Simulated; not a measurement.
# The vacancy V_S in Li9S3N (Pm-3m) at charge 0, part 2 of 2

Aim: the structure, spin and electronic states of V_S in Li9S3N (Pm-3m) with charge 0. The model is a cell of 104 host atoms with 1 S taken out.

Plane-wave PAW DFT, PBEsol; relaxation and single points of a defect supercell.

So far: The starting structure; Relaxing the atoms, PBEsol.

## 3. Levels and charges at this geometry

Level of this step: plane-wave PAW DFT, PBEsol; single point of a neutral defect supercell on the structure relaxed with PBEsol.

Defect states can disperse in a cell of this size, so the energy is taken again at a 2×2×2 shifted mesh, on the relaxed structure. This run also reports how far each state near the gap is spread.

The sampling is now a 2×2×2 shifted mesh.

Input file q0.point/input.yaml:

```yaml
crystal:
  checkpoint: "../q0.relax.run"
  host: checkpoint
basis:
  ecutwfc: 420
  xc_grid: 2
hamiltonian:
  xc: pbesol
kpoints:
  mp_grid: { grid: [2, 2, 2], shift: [0.5, 0.5, 0.5] }
scf:
  occupations: { method: fermi_dirac, width: 0.01 }
  max_iter: 60
output:
  forces: true
  eigenvalues: true
  charged_corrections:
    epsilon: 4.54
    static_epsilon: 11.18
    defect_position: [0.25, 0.5, 0.75]
  eigenstates: { localisation: true }
  populations: true
  band_densities: [{ bands: [v1, v1] }, { bands: [c1, c1] }]
  write_density: true
  write_potential: true
  volumetric_format: npy
checkpoint:
  read: "../q0.relax.run"
  write: "../q0.point.run"
  compress: false
  write_wavefunctions: false
  write_every: 100000
```

Started as:

```sh
dft run input.yaml --threads 4 --pin off --max-ram 7536MiB --backend cpu --events-out ev --progress --plain --runs-dir out
```

Numbers of over 12 decimals in the logs are rounded to 6 here.

Output:

```text
[...]
crystal.checkpoint: the structure is that of <dir>, a `relax` run, at its step 4: its result, under pbesol at a charge of 0 e; 103 atoms read, 0 with a starting moment; crystal.structure_sha256 for this input is
[...]
Crystal: 103 atoms, lattice volume = 1298.402 Å³
Basis set: ecut = 420 eV, 25413 PW (Γ), exchange–correlation on 150×150×150 points (8 copies of the dense FFT grid, shifted against one another)
Bands: 300, of which v1, the nominal top of the filled ones, is band 197 counted from 1 (196 counted from 0)
Symmetry: 1 space group operations
[...]
k-points: 4 of 8 (time reversal used)
[...]
SCF iter   6: F=-38102.517435 eV  HF=-38102.517435 eV  |F-HF|=1.80e-9  |Δ(HF+E_count)|=   6.36e-9  Δρ=3.64e-7  dr2=3.39e-9  ethr=8.84e-12  ⟨swp⟩=18.0  Hψ=8895  notcnv=0
SCF 1 converged in 6 iterations: F = -38102.517435 eV  dr2 = 3.39e-9
[...]
SCF converged after 6 iterations
Free energy (F): -38102.517435 eV
[...]
Internal energy: -38102.517435 eV  (E = F + TS)
E sigma→0 (E₀):  -38102.517435 eV
Fermi energy:    5.617649 eV
[...]
--- Forces (eV/Å), atoms counted from 1 ---
  atom   1  Li    -0.00357407    -0.00375804    -0.00137284
  atom   2  Li    -0.00696876    -0.00591336    -0.00499925
  [... 13 atoms left out ...]
  atom  16  Li     0.00539369     0.00571341     0.00436771
  atom  17  Li    -0.00649850    -0.00452027    -0.00984104
  [... 1 atom left out ...]
  atom  19  Li     0.00544183     0.00355677    -0.01082663
  atom  20  Li    -0.00206802    -0.00295813    -0.00171765
  atom  21  Li    -0.01317479    -0.00373346     0.00378169
  [... 18 atoms left out ...]
  atom  40  Li     0.00479686     0.00349445     0.00809833
  atom  41  Li    -0.00753554     0.00081576    -0.00936886
  [... 2 atoms left out ...]
  atom  44  Li     0.00453641    -0.00413691     0.00051396
  [... 1 atom left out ...]
  atom  46  Li     0.00705171     0.00108828     0.00298758
  [... 1 atom left out ...]
  atom  48  Li     0.00265532    -0.00124997     0.00688678
  [... 55 atoms left out ...]
  max |Σ_I F_I| component: 4.61e-6 eV/Å
--- Band table (eV) ---
[...]
[... further k-points left out ...]
--- Löwdin populations: 103 sites ---
  site symbol       q [e]
     0     Li      2.3620
     1     Li      2.3622
  [... 13 atoms left out ...]
    15     Li      2.4332
    16     Li      2.4360
  [... 1 atom left out ...]
    18     Li      2.4360
    19     Li      2.4090
    20     Li      2.4371
  [... 18 atoms left out ...]
    39     Li      2.4374
    40     Li      2.4351
  [... 2 atoms left out ...]
    43     Li      2.4341
  [... 1 atom left out ...]
    45     Li      2.4093
  [... 1 atom left out ...]
    47     Li      2.4334
  [... 55 atoms left out ...]
  spilling = 0.016739 (of n_electrons = 394.000000)
--- Band densities, each state counted as filled ---
  window                                       electrons  max residual (eV)  cut levels
  bands: [v1, v1]                               2.000000             1.6e-9           0
  bands: [c1, c1]                               2.000000             2.8e-5           0
```

The job ended after 1.7 min (4 threads of Intel Xeon 6975P-C (Granite Rapids), shared host; peak memory 5.3 GiB).

Under PBEsol at a 2×2×2 shifted mesh the largest force component on this structure is 0.01 eV/Å.

From eigenstates.tsv, first k-point; energies on the run's zero. The participation number counts the atoms that a state is spread over, of 103; bands count from 0.

```
spin  band  energy (eV)  occupation  participation  largest share on  share
both   191        3.320        2.00           20.5               N39   0.11
both   192        3.342        2.00           13.2               N26   0.16
both   193        3.350        2.00           20.8               N26   0.08
both   194        3.422        2.00           25.5               N13   0.07
both   195        3.430        2.00           19.2               N51   0.12
both   196        4.763        2.00           17.4              Li21   0.08
both   197        6.473        0.00           90.9              Li21   0.01
both   198        6.511        0.00           89.9              Li17   0.02
both   199        6.844        0.00           36.9              Li20   0.08
both   200        6.976        0.00           63.9              Li40   0.05
both   201        7.144        0.00           39.1              Li16   0.08
```

Under PBEsol at the first k-point of a 2×2×2 shifted mesh, the highest filled state is spread over 17 of 103 atoms, and the lowest empty one, 1.71 eV above it, is spread over 91 of 103 atoms.

Valence electrons by atom (Löwdin), nearest atoms first, with the excess over far atoms of the same element, which can also hold differences between inequivalent host sites (the log counts sites from 0):

```
atom  distance from the centre (Å)  electrons  excess
Li40                          2.45      2.437   0.074
Li21                          2.45      2.437   0.074
Li17                          2.46      2.436   0.072
Li19                          2.46      2.436   0.072
Li41                          2.47      2.435   0.072
Li16                          2.47      2.433   0.070
Li44                          2.47      2.434   0.070
Li48                          2.47      2.433   0.070
```

Smooth density of the highest filled band in the bc plane at fractional x = 0.250, through the centre, with atoms of Li and S within 0.45 Å of it.

Values in Å⁻³, 13 rows by 16 columns, each cell a mean:
```
0.000 0.000 0.000 0.001 0.006 0.002 0.004 0.009 0.010 0.006 0.001 0.006 0.003 0.001 0.000 0.000
0.000 0.000 0.000 0.000 0.001 0.009 0.023 0.033 0.034 0.027 0.013 0.002 0.000 0.000 0.000 0.000
0.000 0.000 0.000 0.002 0.006 0.026 0.044 0.052 0.053 0.047 0.032 0.011 0.002 0.001 0.000 0.000
0.000 0.000 0.000 0.003 0.007 0.029 0.046 0.054 0.055 0.050 0.035 0.013 0.003 0.001 0.000 0.000
0.000 0.000 0.000 0.000 0.002 0.013 0.030 0.040 0.041 0.033 0.018 0.004 0.000 0.000 0.000 0.000
0.000 0.000 0.000 0.002 0.004 0.002 0.007 0.014 0.015 0.010 0.003 0.004 0.003 0.000 0.000 0.000
0.000 0.001 0.004 0.006 0.004 0.003 0.000 0.002 0.002 0.001 0.001 0.005 0.005 0.005 0.001 0.000
0.000 0.001 0.004 0.008 0.002 0.000 0.000 0.000 0.000 0.000 0.000 0.001 0.007 0.006 0.002 0.000
0.001 0.001 0.001 0.002 0.001 0.000 0.000 0.000 0.000 0.000 0.000 0.000 0.002 0.001 0.001 0.001
0.002 0.001 0.000 0.000 0.000 0.000 0.000 0.000 0.000 0.000 0.000 0.000 0.000 0.000 0.001 0.002
0.002 0.001 0.001 0.001 0.001 0.000 0.000 0.000 0.001 0.000 0.000 0.000 0.001 0.001 0.001 0.001
0.000 0.001 0.003 0.005 0.002 0.000 0.000 0.000 0.000 0.000 0.000 0.001 0.005 0.004 0.001 0.000
0.000 0.001 0.005 0.009 0.002 0.002 0.000 0.001 0.001 0.000 0.001 0.003 0.007 0.007 0.002 0.000
```
Columns run along b (10.9 Å), rows up along c (10.9 Å). Atoms in or near the plane, at fractional coordinates: Li at (0.25, 0.25), S at (0.25, 0.00), S at (0.00, 0.25), Li at (0.24, 0.75), S at (0.25, 0.50), S at (0.00, 0.75), Li at (0.75, 0.25), S at (0.75, 0.00), S at (0.50, 0.25), Li at (0.76, 0.75), S at (0.75, 0.50).

Smooth density of the lowest empty band in the bc plane at fractional x = 0.250, through the centre, with atoms of Li and S within 0.45 Å of it.

Values in units of 1e-3 Å⁻³, 13 rows by 16 columns, each cell a mean:
```
6.4 4.7 1.5 1.8 2.5 1.2 4.2 6.8 7.1 5.2 1.8 1.9 2.5 1.1 3.8 6.1
3.9 2.3 0.6 0.2 0.3 0.5 2.1 3.3 3.4 2.5 0.9 0.2 0.3 0.3 1.7 3.5
2.1 0.5 0.1 0.0 0.0 0.1 0.4 0.5 0.5 0.4 0.2 0.1 0.0 0.1 0.3 1.6
1.4 0.2 0.0 0.0 0.0 0.1 0.2 0.2 0.2 0.2 0.1 0.0 0.0 0.0 0.1 1.0
3.4 1.7 0.4 0.1 0.1 0.4 1.5 2.3 2.4 1.8 0.7 0.1 0.1 0.2 1.2 2.9
5.8 4.1 1.3 1.4 2.0 0.9 3.7 6.0 6.3 4.6 1.5 1.4 2.1 0.8 3.3 5.5
7.3 5.4 2.0 2.1 2.4 1.5 4.7 7.6 8.0 5.8 2.0 2.1 2.4 1.6 4.4 7.0
5.9 4.2 1.3 1.0 1.4 0.7 3.3 6.0 6.3 4.3 1.2 0.9 1.4 0.8 3.3 5.6
3.2 1.4 0.3 0.0 0.0 0.2 0.9 2.6 3.1 1.3 0.3 0.0 0.0 0.2 1.0 2.6
0.6 0.1 0.0 0.0 0.0 0.0 0.0 0.3 0.5 0.1 0.0 0.0 0.0 0.0 0.0 0.4
2.4 0.8 0.2 0.0 0.0 0.1 0.5 1.8 2.2 0.7 0.2 0.0 0.0 0.1 0.5 1.8
5.2 3.4 1.0 0.5 0.7 0.5 2.7 5.1 5.5 3.5 1.0 0.4 0.7 0.6 2.7 4.8
7.2 5.4 1.9 2.1 2.5 1.3 4.5 7.5 7.8 5.6 1.9 2.0 2.6 1.5 4.4 6.9
```
Columns run along b (10.9 Å), rows up along c (10.9 Å). Atoms in or near the plane, at fractional coordinates: Li at (0.25, 0.25), S at (0.25, 0.00), S at (0.00, 0.25), Li at (0.24, 0.75), S at (0.25, 0.50), S at (0.00, 0.75), Li at (0.75, 0.25), S at (0.75, 0.00), S at (0.50, 0.25), Li at (0.76, 0.75), S at (0.75, 0.50).

Electrostatic potential energy in the bc plane at fractional x = 0.250, through the centre, with atoms of Li and S within 0.45 Å of it. With pseudopotentials it is smooth inside the atoms' cores, unlike the true potential.

Values in eV, 13 rows by 16 columns, each cell a mean:
```
  8   7   4 -19 -23  -1   7   8   8   7   4 -18 -23  -1   7   7
  6   7   6   5   4   6   7   8   8   7   6   5   4   6   7   6
-22  -1   4  -9  -8   5   8   8   8   8   6  -3 -12   2   3 -18
-28  -4   3 -16 -15   4   8   8   8   8   6  -8 -21   0   2 -25
  2   6   6   4   4   6   7   8   8   7   6   5   4   6   6   3
  7   7   5 -10 -14   3   7   7   8   7   5 -10 -15   2   7   7
  8   7   2 -27 -29  -5   7   8   8   7   3 -27 -29  -6   7   8
  7   7   6  -3  -5   5   7   7   7   7   6  -2  -5   5   7   7
 -5   5   6   3   2   5   6  -2  -5   5   6   3   2   5   6  -2
-29  -6   4 -15 -23   1   2 -28 -30  -6   4 -15 -23   1   1 -27
-15   2   5  -1  -4   4   5 -10 -15   2   5  -2  -4   4   5 -10
  7   7   6   3   2   6   7   7   7   7   6   3   2   6   7   7
  8   7   3 -24 -27  -3   7   8   8   7   3 -24 -27  -4   7   8
```
Columns run along b (10.9 Å; values clipped at the 3rd and 97th percentile), rows up along c (10.9 Å). Atoms in or near the plane, at fractional coordinates: Li at (0.25, 0.25), S at (0.25, 0.00), S at (0.00, 0.25), Li at (0.24, 0.75), S at (0.25, 0.50), S at (0.00, 0.75), Li at (0.75, 0.25), S at (0.75, 0.00), S at (0.50, 0.25), Li at (0.76, 0.75), S at (0.75, 0.50).

## 4. Results

| Property | Result |
| --- | --- |
| charge | 0 |
| total moment | none, the run has no spin polarisation |
| energy gained in the first finished relaxation of this state as set up | 0.66 eV, from the randomly displaced start |
| largest displacement from the ideal sites | 0.12 Å |
| atoms nearest to the centre | Li 2.45, Li 2.45, Li 2.46, Li 2.46, Li 2.47, Li 2.47, Li 2.47, Li 2.47 Å |
| highest filled state at the first k-point | spread over 17 of 103 atoms |
| lowest empty state at the first k-point | 1.71 eV above it, spread over 91 of 103 atoms |

At charge 0 the cell relaxes by 0.66 eV from its start (a figure that depends in part on that start) in its first finished relaxation; after the last one (PBEsol) atoms stand up to 0.12 Å from the ideal sites; at the first k-point the highest filled state is spread over 17 of 103 atoms and the lowest empty one lies 1.71 eV above it. place-levels (PBEsol) holds charge 0 at 0 μB, and puts (+1/0) at 1.26 eV and (0/−1) at 2.43 eV (with band filling) above the valence top, with a gap of 2.37 eV. The energy fell by 0.656 eV from the randomly displaced start; against the sites as typed, Li20 ends farthest off, by 0.12 Å, once the mean shift is taken out. Keep in mind: PBEsol makes the gap too small and tends to spread out bound carriers.

[Logs are printed without paths, hosts, clocks, repeated set-up lines and the standing remarks that a program may print on its own settings, such as how far it seeks lower states.]

[Hosts, paths, dates, database ids (printed as entryN), source tags and the programs' standing remarks are cut or masked in the printed files.]

[A defect's name tells the site on which it was built; relaxed atoms can leave that site.]

[For some hosts the program warned that the k-mesh of the response run may be too coarse for force constants and the static dielectric constant; such warnings are not shown here.]
